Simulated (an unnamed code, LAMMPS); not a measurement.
# Settings and their price: ionic liquid BMIM+ acetate with water at 450 K (131 atoms)

Density of this cell: 1.04 g/cm³. The cell holds 131 atoms: 40 C, 8 N, 74 H and 9 O. Cell: a = 10.890 Å, b = 10.890 Å, c = 10.890 Å, α = 90.0°, β = 90.0°, γ = 90.0°. 4 BMIM+, 4 acetate, 1 H2O placed at random, at 1.04 g/cm³; overlaps pushed apart, then 10 ps at 700 K with MMFF94 bonds, angles, torsions, charges and radii (Halgren, J. Comput. Chem. 17, 490 (1996)) in harmonic and 12-6 forms; SPC/E water (Berendsen, Grigera and Straatsma, J. Phys. Chem. 91, 6269 (1987)); charges of ions scaled by 0.8. Snapshot after 30 ps at 450 K and fixed volume.

Geometry: as in the input.

Reference run: Kohn-Sham DFT, PBE+D4, PAW (set soft_2), plane waves (unnamed code), cutoff 420 eV, Γ point, gaussian smearing of 0.025 eV.

| Quantity | Value |
| --- | --- |
| r.m.s. force component | 1.187 eV/Å |
| pressure | 3.42 GPa |
| gap (highest filled to lowest empty level) | 1.95 eV |
| SCF cycles | 11 |
| time | 16 s on 4 threads of Arm Neoverse V2, shared host |

Q: Estimate how much each variant changes the results, and its time and memory.
- k-mesh 2×2×2
- charge -1 (spin polarised)
- functional BLYP+D4
- functional HSE06+D4
- cutoff 300 eV
- cutoff 250 eV
- accuracy high

Differences are against the plane-wave reference (Kohn-Sham DFT, PBE+D4, PAW (set soft_2), plane waves), whose r.m.s. force component is 1.19 eV/Å. Energies are set beside the reference only for runs with its functional, potentials and electron count. The program adds a Pulay correction for the finite basis to its stress, so pressure follows the cutoff otherwise than in a code without one. Times are for 4 threads of Arm Neoverse V2, shared host. The reference's time includes ELF and grids, which some other runs skip.

| run | Δ force, r.m.s. (meV/Å) | share of r.m.s. force (%) | Δ energy (meV/atom) | Δ pressure (GPa) | Δ gap (eV) | cycles | time | host memory (GiB) |
| --- | --- | --- | --- | --- | --- | --- | --- | --- |
| reference | - | - | - | - | - | 11 | 16 s | 1.4 |
| k-mesh 2×2×2 | 3.07 | 0.259 | 0.164 | -4.0e-4 | -0.0375 | 11 | 1.9 min | 7.0 |
| charge -1 (spin polarised) | 186 | 15.6 | - | - | - | 31 | 44 s | 2.3 |
| functional BLYP+D4 | 123 | 10.3 | - | 0.0355 | 0.0313 | 12 | 17 s | 1.4 |
| functional HSE06+D4 | 234 | 19.7 | - | -2.55 | 1.72 | 20 | 2.8 min | 3.1 |
| cutoff 300 eV | 81.9 | 6.90 | 107 | 0.866 | 0.0147 | 11 | 11 s | 0.97 |
| cutoff 250 eV | 201 | 17.0 | 403 | 2.06 | 0.0669 | 11 | 9.7 s | 0.83 |
| accuracy high | 0.008 | 7.0e-4 | 0 | 0 | 0 | 13 | 17 s | 1.6 |

Among the changes of functional, dispersion, potentials or spin set against this reference, functional HSE06+D4 moves the forces most, by 234 meV/Å r.m.s. (20 %). Among numerical settings the force difference runs from 0.008 meV/Å (accuracy high) to 201 meV/Å (cutoff 250 eV). The gap changes by +1.72 eV with HSE06 (besides, the parameters of the dispersion term change with the functional). 

[Hosts, paths, dates, database ids (printed as entryN), source tags and the programs' standing remarks are cut or masked in the printed files.]

[The MMFF94 radii named for the starting cell were scaled by 0.96; in molecules described by MMFF94, hydrogen bound to N, O or S took a small fixed 12-6 site in their place.]
